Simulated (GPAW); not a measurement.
# Te on a Se site in Cu2Se: the Te K absorption edge, part 2 of 3

Aim: near-edge spectra at the defect, next to it and farther off in Te on a Se site in Cu2Se.

GPAW 26.7.0; X-ray absorption from dipole matrix elements to empty bands, plane-wave PAW PBE.

So far. Step 3 (The field without a hole): The mesh shows no gap, so the system is treated as a metal and the core electron is put at the Fermi level (neutral cell).

The database entry behind the starting cell is an old determination (1945), so it need not match the best structure at ambient conditions.

## (5) Spectrum with XCH, Te atom 1

The holes are 7.2 Å apart. In GPAW the data set carries the hole's charge, so charge=0 means a charged cell and charge=-1 a neutral one. The excited electron is kept in the cell, where it fills the lowest empty states and screens the hole. After the field has converged, empty bands are computed with the density fixed and the dipole matrix elements are summed.

The absorber has 7 Cu at 2.56 to 2.67 Å (7-fold; the defect atom itself).

The input, xas.py:

```python
import numpy as np
from ase import Atoms
from ase.parallel import parprint, paropen
from gpaw import GPAW, PW, FermiDirac, Mixer, MixerDif, setup_paths
from gpaw.test import gen
setup_paths.insert(0, '.')
gen('Te', name='fch1s', xcname='PBE', corehole=(1, 0, 1), write_xml=True)
from gpaw.mpi import world
world.barrier()

atoms = Atoms('TeSe5Cu12',
    cell=[[2.92, 5.84, 2.92],
     [5.84, -2.92, -2.92],
     [2.92, 2.92, -5.84]],
    scaled_positions=[[0.945377, 0.9968402, 0.0005335],
     [0.5062197, 0.180263, 0.1602236],
     [0.9875822, 0.3403848, 0.3332935],
     [0.5071252, 0.4954994, 0.5006564],
     [0.9982251, 0.6776956, 0.6509645],
     [0.4982939, 0.8227732, 0.8238686],
     [0.7678055, 0.2622627, 0.7292541],
     [0.2711157, 0.2993856, 0.9222633],
     [0.7656749, 0.595304, 0.0769642],
     [0.1865777, 0.8083329, 0.2042537],
     [0.7855733, 0.9315801, 0.4018046],
     [0.2749165, 0.0807729, 0.7154405],
     [0.1483896, 0.4294691, 0.5703948],
     [0.6327989, 0.5451396, 0.7826981],
     [0.1430374, 0.6484922, 0.9416254],
     [0.5507255, 0.8546089, 0.1388988],
     [0.1567125, 0.0716852, 0.3560755],
     [0.6204685, 0.2006317, 0.4566737]],
    pbc=True)
atoms.calc = calc = GPAW(legacy_gpaw=True, mode=PW(400, force_complex_dtype=True), xc='PBE', setups={0: 'fch1s'},
    kpts={'size': (2, 3, 3), 'gamma': True}, occupations=FermiDirac(0.1),
    charge=-1, mixer=Mixer(0.1, 5, 50), maxiter=150,
    convergence={'density': 0.0001, 'eigenstates': 1e-6}, txt='scf.txt')
energy = atoms.get_potential_energy() + calc.get_reference_energy()
ef = calc.get_fermi_level()
out = dict(energy=energy, fermi=ef, forces=atoms.get_forces().tolist())
parprint(f'all-electron energy {energy:.4f} eV, Fermi level {ef:.4f} eV')
ev = np.array([[calc.get_eigenvalues(k, s) for k in range(len(calc.get_ibz_k_points()))] for s in range(calc.get_number_of_spins())])
out['homo'], out['lumo'], out['counts'] = ev[ev < ef].max(), ev[ev > ef].min(), sorted(set((ev < ef).sum((0, 2)).tolist()))
out['filled'] = (ev[:, 0] < ef).sum(1).tolist()

from ase.units import Ha
from gpaw.xas import dipole_matrix_elements
nb = int(calc.get_number_of_electrons() / 2) + 141
top, nb = nb, nb + 8 + nb // 12
nscf = calc.fixed_density(kpts={'size': (3, 3, 3), 'gamma': True}, nbands=nb,
    convergence={'bands': top, 'eigenstates': 5e-3}, maxiter=60, txt='nscf.txt')
cell = atoms.cell.array
ops = [cell.T @ U.T @ np.linalg.inv(cell.T) for U in nscf.wfs.kd.symmetry.op_scc]
E = np.arange(-6, 28, 0.1)
fwhm = np.interp(E, [4, 25], [9.89, 9.89])
Y, X, zero, highest = 0, 0, 1e9, 1e9
for spin in range(nscf.get_number_of_spins()):
    wfs = nscf.wfs
    mine = wfs.bd.get_slice()  # this rank's bands
    A = dipole_matrix_elements(wfs.setups[0])
    eps = np.zeros((wfs.kd.nibzkpts, nb))
    d = np.zeros((3, A.shape[1], wfs.kd.nibzkpts, nb), complex)
    for kpt in wfs.kpt_u:
        if kpt.s == spin and 0 in kpt.P_ani:
            eps[kpt.k, mine] = kpt.eps_n * Ha
            d[:, :, kpt.k, mine] = (kpt.weight * wfs.nspins / 2) ** 0.5 * np.inner(A, kpt.P_ani[0])
    world.sum(eps)
    world.sum(d)
    T = np.einsum('amkn,bmkn->abkn', d, d.conj()).real
    T = sum(np.einsum('ai,ijkn,bj->abkn', R, T, R) for R in ops) / len(ops)
    empty = eps > ef
    zero, highest = min(zero, eps[empty].min()), min(highest, eps[:, top - 1].min())
    lines = [(eps, T, empty)] if spin == 0 else lines + [(eps, T, empty)]
for eps, T, empty in lines:
    f = np.einsum('aakn->akn', T).reshape(3, -1)
    x = eps.ravel() - zero
    w = np.interp(x, E, fwhm) / 2.35482
    g = np.exp(-0.5 * ((E[:, None] - x) / w) ** 2) / (w * (2 * np.pi) ** 0.5)
    Y = Y + (f * empty.ravel()) @ g.T
    X = X + (f * ~empty.ravel()) @ g.T
out.update(E=E.round(2).tolist(), xas=Y.tolist(), xes=X.tolist(), zero=zero, valid=highest - zero, nk=len(eps), nb=nb)
for i in range(0, len(E), 10):
    parprint(f'{E[i]:7.2f}', *(f'{v:10.3e}' for v in Y[:, i]))
import json
with paropen('out.json', 'w') as f:
    json.dump(out, f)
```

Run with:

```console
OMP_NUM_THREADS=1 mpirun -n 4 gpaw python xas.py
```

Numbers of over 12 decimals in the logs are rounded to 6 here.

What it wrote:

```text
Input parameters:
  charge: -1
  convergence: {density: 0.0001,
                eigenstates: 1e-06}
  kpts: {gamma: True,
         size: (2, 3, 3)}
  maxiter: 150
  mixer: {backend: pulay,
          beta: 0.1,
          method: separate,
          nmaxold: 5,
          weight: 50}
  mode: {ecut: 400.0,
         force_complex_dtype: True,
         name: pw}
  occupations: {fixmagmom: False,
                name: fermi-dirac,
                width: 0.1}
  setups: {0: fch1s}
  xc: PBE

Initialize ...

[... PAW data sets ...]

Reference energy: -1023643.753791  # eV

Spin-paired calculation

[... convergence settings ...]
Symmetries present (total): 1
  [... symmetry matrices ...]

18 k-points: 2 x 3 x 3 Monkhorst-Pack grid + [1/4,0.000000,0.000000]
10 k-points in the irreducible part of the Brillouin zone
       k-points in crystal coordinates                weights
   0:     0.00000000    0.00000000    0.00000000          1/18
   1:     0.00000000    0.00000000    0.33333333          2/18
   2:     0.00000000    0.33333333   -0.33333333          2/18
   3:     0.00000000    0.33333333    0.00000000          2/18
   4:     0.00000000    0.33333333    0.33333333          2/18
   5:     0.50000000    0.00000000    0.00000000          1/18
   6:     0.50000000    0.00000000    0.33333333          2/18
   7:     0.50000000    0.33333333   -0.33333333          2/18
   8:     0.50000000    0.33333333    0.00000000          2/18
   9:     0.50000000    0.33333333    0.33333333          2/18

Wave functions: Plane wave expansion
  Cutoff energy: 400.000 eV
  Number of coefficients (min, max): 5385, 5450
  Pulay-stress correction: 0.000000 eV/Ang^3 (de/decut=0.000000)
  Using FFTW library
  Wavefunction extrapolation:
    Improved wavefunction reuse through dual PAW basis

Occupation numbers: Fermi-Dirac:
  width: 0.1000  # eV

Eigensolver
   Davidson(niter=2)

Densities:
  Coarse grid: 35*35*35 grid
  Fine grid: 70*70*70 grid
  Total Charge: 0.000000

Density mixing:
  Method: separate
  Backend: pulay
  Linear mixing parameter: 0.1
  old densities: 5
  Width of damping distribution: 1.1
  Damping of long wavelength oscillations: 50

[... Hamiltonian set-up ...]
Number of atoms: 18
Number of atomic orbitals: 132
Number of bands in calculation: 106
Number of valence electrons: 169
Bands to converge: occupied

... initialized

Initializing position-dependent things.

Density initialized from atomic densities
Creating initial wave functions:
  106 bands from LCAO basis set

                    Se
            Se     Cu
                Cu       Te
                     Cu     Se
        Cu
                   SeCu   Cu
             Cu        Cu
                 Cu
               Cu Cu
                          Se

                     Cu

Atomic positions and initial magnetic moments

Positions:
   0 Te     8.583605    2.611786   -0.153388    ( 0.0000,  0.0000,  0.0000)
   1 Se     2.998750    2.897808    0.016088    ( 0.0000,  0.0000,  0.0000)
   2 Se     5.844804    5.746773   -0.056618    ( 0.0000,  0.0000,  0.0000)
   3 Se     5.836439    2.976670   -2.889886    ( 0.0000,  0.0000,  0.0000)
   4 Se     8.773376    5.751580   -2.865687    ( 0.0000,  0.0000,  0.0000)
   5 Se     8.665710    2.913235   -5.758872    ( 0.0000,  0.0000,  0.0000)
   6 Cu     5.903028    5.847599   -2.782659    ( 0.0000,  0.0000,  0.0000)
[...]
15 Cu     7.004619    1.126363   -1.698509    ( 0.0000,  0.0000,  0.0000)
  16 Cu     1.915983    1.745621   -1.831201    ( 0.0000,  0.0000,  0.0000)
  17 Cu     4.316944    4.371179   -1.441051    ( 0.0000,  0.0000,  0.0000)

Unit cell:
           periodic     x           y           z      points  spacing
  1. axis:    yes    2.920000    5.840000    2.920000    35     0.1927
  2. axis:    yes    5.840000   -2.920000   -2.920000    35     0.1692
  3. axis:    yes    2.920000    2.920000   -5.840000    35     0.1692

  Lengths:   7.152510   7.152510   7.152510
  Angles:   60.000000  80.405932  99.594068

Effective grid spacing dv^(1/3) = 0.1910

iter:   1   -81.931472
iter:   2   -73.421424   -1.13  -1.23
iter:   3   -71.369042   -1.29  -1.44
iter:   4   -71.228516   -2.19  -1.63
iter:   5   -71.155655   -2.79  -1.77
iter:   6   -71.129278   -2.70  -2.08
iter:   7   -71.097529c  -3.34  -2.75
iter:   8   -71.097170c  -4.38  -2.99
iter:   9   -71.097238c  -4.67  -3.06
iter:  10   -71.097146c  -5.51  -3.42
iter:  11   -71.096939c  -5.36  -3.61
iter:  12   -71.096962c  -5.62  -3.73
iter:  13   -71.096955c  -6.27c -3.91
iter:  14   -71.096948c  -7.10c -4.15c

Converged after 14 iterations.

Dipole moment: (5.795633, 15.809882, 5.103381) |e|*Ang

Energy contributions relative to reference atoms: (reference = -1023643.753791)

Kinetic:        -33.156491
Potential:      +13.443598
External:        +0.000000
XC:             -53.332045
Entropy (-ST):   -0.071472
Local:           +1.983726
SIC:             +0.000000
--------------------------
Free energy:    -71.132684
Extrapolated:   -71.096948

Showing only first 2 kpts
 Kpt  Band  Eigenvalues  Occupancy
  0    82      6.96251    1.99629
  0    83      6.97955    1.99561
  0    84      7.00364    1.99441
  0    85      8.04599    0.02100

  1    82      6.64604    1.99984
  1    83      6.92547    1.99744
  1    84      8.00495    0.03149
[...]
Fermi level: 7.59141

No gap
No difference between direct/indirect transitions

Forces in eV/Ang:
  0 Te   -0.11472   -0.19887   -0.19178
  1 Se   -0.16882    0.00515    0.13475
  2 Se    0.00725   -0.11861   -0.03257
  3 Se   -0.02254   -0.02797   -0.00012
  4 Se   -0.18633   -0.01867   -0.05620
  5 Se    0.19778   -0.06323   -0.12503
  6 Cu   -0.03029   -0.25682   -0.00996
[...]
15 Cu   -0.20853   -0.24773   -0.21368
 16 Cu    0.18770    0.26049   -0.02048
 17 Cu   -0.02158    0.03710   -0.01078
Scalar-relativistic atomic PBE calculation for Te (Tellurium, Z=52)
Core hole in 1s state (1s occupation: 1.0)
750 radial gridpoints.
|------------------------------------------------|
|------------------------------------------------|
[... the atom generator's iteration count ...]

Energy contributions:
-------------------------
Kinetic:    +5837.300854
XC:          -157.825395
Potential: -11297.295547
-------------------------
Total:      -5617.820089

state      eigenvalue         ekin         rmax
-----------------------------------------------
1s^1.0 : -1186.592786  1496.476856        0.018
2s^2.0 :  -185.199412   318.833754        0.100
2p^6.0 :  -168.155525   303.034527        0.080
3s^2.0 :   -37.696878    93.121434        0.288
3p^6.0 :   -31.889897    86.890351        0.280
3d^10.0:   -22.675085    79.763418        0.232
4s^2.0 :    -6.895748    26.345077        0.685
4p^6.0 :    -5.034984    22.890747        0.716
4d^10.0:    -2.209861    16.808328        0.777
5s^2.0 :    -0.953543     4.579225        1.703
5p^4.0 :    -0.564984     3.113453        1.982
-----------------------------------------------
(units: Bohr and Hartree)

Generating PAW setup
Kinetic energy of the core from tauc = 5976.270196
Cutoffs:
rc(s)=2.230
rc(p)=2.260
rc(d)=2.340
rc(vbar)=2.160
rc(comp)=2.160
rc(nct)=2.340

Kinetic energy of the core states: 5815.688593
Charge: 1.0
Core electrons: 45.0
Valence electrons: 6.0
Pseudo-core charge: 1.294972
Shape function alpha=2.143
Pseudo-electron charge 8.213287
state    eigenvalue         norm
--------------------------------
5s(2) :    -0.953543     1.327979
*s    :     0.046457
5p(4) :    -0.564984     1.065589
*p    :     0.435016
*d    :     0.000000
--------------------------------

Diagonalizing with gridspacing h=0.050

state   all-electron     PAW
-------------------------------
5s:      -0.953543    -0.958612
5p:      -0.564984    -0.567648
*d:                   -0.148396
*f:                   -0.023744
-------------------------------
all-electron energy -1023714.8507 eV, Fermi level 7.5914 eV
[...]
25.00  1.151e-08  1.116e-08  1.146e-08
  26.00  1.127e-08  1.084e-08  1.121e-08
  27.00  1.088e-08  1.038e-08  1.082e-08
```

The job ended after 3 min (4 MPI ranks of Arm Neoverse V1, shared host; peak memory 0.51 GiB).

The Te K spectrum, Te atom 1, excited-electron core hole (neutral cell) (energy from the lowest empty level; intensity scaled to a mean of 1 over the first 19 eV):

```
E (eV)  isotropic  ε ∥ x  ε ∥ y
  -2.0       0.40   0.41   0.37
  -1.5       0.45   0.47   0.43
  -1.0       0.51   0.53   0.49
  -0.5       0.58   0.60   0.55
   0.0       0.64   0.66   0.62
   0.5       0.71   0.73   0.68
   1.0       0.77   0.79   0.75
   1.5       0.83   0.85   0.82
   2.0       0.89   0.91   0.88
   2.5       0.95   0.97   0.94
   3.0       1.00   1.02   0.99
   3.5       1.05   1.06   1.04
   4.0       1.09   1.09   1.08
   4.5       1.12   1.12   1.12
   5.0       1.14   1.15   1.15
   5.5       1.16   1.16   1.17
   6.0       1.17   1.17   1.19
   6.5       1.18   1.17   1.20
   7.0       1.18   1.16   1.20
   7.5       1.17   1.15   1.20
   8.0       1.16   1.14   1.19
   8.5       1.14   1.12   1.18
   9.0       1.13   1.10   1.16
   9.5       1.11   1.08   1.15
  10.0       1.09   1.06   1.13
  10.5       1.07   1.04   1.11
  11.0       1.05   1.02   1.09
  11.5       1.02   1.00   1.07
  12.0       1.01   0.98   1.05
  12.5       0.99   0.96   1.03
  13.0       0.97   0.94   1.01
  13.5       0.96   0.93   0.99
  14.0       0.95   0.92   0.98
  14.5       0.93   0.91   0.97
  15.0       0.93   0.90   0.96
  15.5       0.92   0.90   0.95
  16.0       0.91   0.89   0.94
  16.5       0.91   0.89   0.93
  17.0       0.90   0.89   0.93
  17.5       0.90   0.89   0.92
  18.0       0.90   0.89   0.92
  18.5       0.90   0.89   0.92
  19.0       0.90   0.89   0.91
  19.5       0.90   0.89   0.91
  20.0       0.90   0.90   0.91
  20.5       0.90   0.90   0.91
  21.0       0.91   0.90   0.91
  21.5       0.91   0.91   0.91
  22.0       0.91   0.91   0.91
  22.5       0.91   0.91   0.90
  23.0       0.91   0.91   0.90
  23.5       0.91   0.91   0.90
  24.0       0.90   0.91   0.89
  24.5       0.90   0.91   0.88
  25.0       0.89   0.90   0.87
```

Main maxima below 19 eV (height): 6.6 eV (1.18). A K edge sees empty p states on the absorber.

The energy difference (zero at 31914 eV) isn't read as a photon energy: for so heavy an absorber the terms left out (the hole's spin, the functional's error) amount to tens of eV or more.

## (6) Cell without a hole, the energy reference

The absorbing element, whose data set is made anew, changes for the next run, so it gets a reference energy of its own.

The input, scf.py:

```python
import numpy as np
from ase import Atoms
from ase.parallel import parprint, paropen
from gpaw import GPAW, PW, FermiDirac, Mixer, MixerDif, setup_paths
from gpaw.test import gen
setup_paths.insert(0, '.')
gen('Cu', name='nch1s', xcname='PBE', corehole=(1, 0, 0), write_xml=True)
from gpaw.mpi import world
world.barrier()

atoms = Atoms('TeSe5Cu12',
    cell=[[2.92, 5.84, 2.92],
     [5.84, -2.92, -2.92],
     [2.92, 2.92, -5.84]],
    scaled_positions=[[0.945377, 0.9968402, 0.0005335],
     [0.5062197, 0.180263, 0.1602236],
     [0.9875822, 0.3403848, 0.3332935],
     [0.5071252, 0.4954994, 0.5006564],
     [0.9982251, 0.6776956, 0.6509645],
     [0.4982939, 0.8227732, 0.8238686],
     [0.7678055, 0.2622627, 0.7292541],
     [0.2711157, 0.2993856, 0.9222633],
     [0.7656749, 0.595304, 0.0769642],
     [0.1865777, 0.8083329, 0.2042537],
     [0.7855733, 0.9315801, 0.4018046],
     [0.2749165, 0.0807729, 0.7154405],
     [0.1483896, 0.4294691, 0.5703948],
     [0.6327989, 0.5451396, 0.7826981],
     [0.1430374, 0.6484922, 0.9416254],
     [0.5507255, 0.8546089, 0.1388988],
     [0.1567125, 0.0716852, 0.3560755],
     [0.6204685, 0.2006317, 0.4566737]],
    pbc=True)
atoms.calc = calc = GPAW(legacy_gpaw=True, mode=PW(400, force_complex_dtype=True), xc='PBE', setups={15: 'nch1s'},
    kpts={'size': (2, 3, 3), 'gamma': True}, occupations=FermiDirac(0.1),
    charge=0, mixer=Mixer(0.1, 5, 50), maxiter=150,
    convergence={'density': 0.0001, 'eigenstates': 1e-6}, txt='scf.txt')
energy = atoms.get_potential_energy() + calc.get_reference_energy()
ef = calc.get_fermi_level()
out = dict(energy=energy, fermi=ef, forces=atoms.get_forces().tolist())
parprint(f'all-electron energy {energy:.4f} eV, Fermi level {ef:.4f} eV')
ev = np.array([[calc.get_eigenvalues(k, s) for k in range(len(calc.get_ibz_k_points()))] for s in range(calc.get_number_of_spins())])
out['homo'], out['lumo'], out['counts'] = ev[ev < ef].max(), ev[ev > ef].min(), sorted(set((ev < ef).sum((0, 2)).tolist()))
out['filled'] = (ev[:, 0] < ef).sum(1).tolist()
import json
with paropen('out.json', 'w') as f:
    json.dump(out, f)
```

Run with:

```console
OMP_NUM_THREADS=1 mpirun -n 4 gpaw python scf.py
```

What it wrote:

```text
Input parameters:
  convergence: {density: 0.0001,
                eigenstates: 1e-06}
  kpts: {gamma: True,
         size: (2, 3, 3)}
  maxiter: 150
  mixer: {backend: pulay,
          beta: 0.1,
          method: separate,
          nmaxold: 5,
          weight: 50}
  mode: {ecut: 400.0,
         force_complex_dtype: True,
         name: pw}
  occupations: {fixmagmom: False,
                name: fermi-dirac,
[...]
*s    :     0.830641
4p(0) :    -0.025646     1.001365
*p    :     0.974354
3d(10):    -0.185175     0.276023
*d    :     0.814825
--------------------------------

Diagonalizing with gridspacing h=0.050

state   all-electron     PAW
-------------------------------
4s:      -0.169359    -0.169444
4p:      -0.025646    -0.025509
3d:      -0.185175    -0.185614
*f:                    0.070264
-------------------------------
all-electron energy -1055628.4379 eV, Fermi level 7.1947 eV
[key lines of the parts left out:]
Converged after 14 iterations.
Dipole moment: (5.274776, 14.922953, 4.669376) |e|*Ang
Free energy:    -62.723296
Fermi level: 7.19473
```

Wall time 65 s (4 MPI ranks); peak memory 0.29 GiB.

Reference energy: -1055628.438 eV with the cores included.

(Continued in part 3 of 3.)

[Banner, clock and machine lines of the logs are left out without a mark of their own.]

[Logs are printed without paths, hosts, clocks, repeated set-up lines and the standing remarks that a program may print on its own settings, such as how far it seeks lower states.]

[Hosts, paths, dates, database ids (printed as entryN), source tags and the programs' standing remarks are cut or masked in the printed files.]

[Lists of maxima count a maximum above −3 eV only where it reaches 4 % of the highest in the window and stands out from its surroundings by 2 % of it (1.5 % where it reaches 55 %); shoulders and weaker maxima are passed over, and of the rest the first, up to two pre-edge ones and the few strongest are named.]
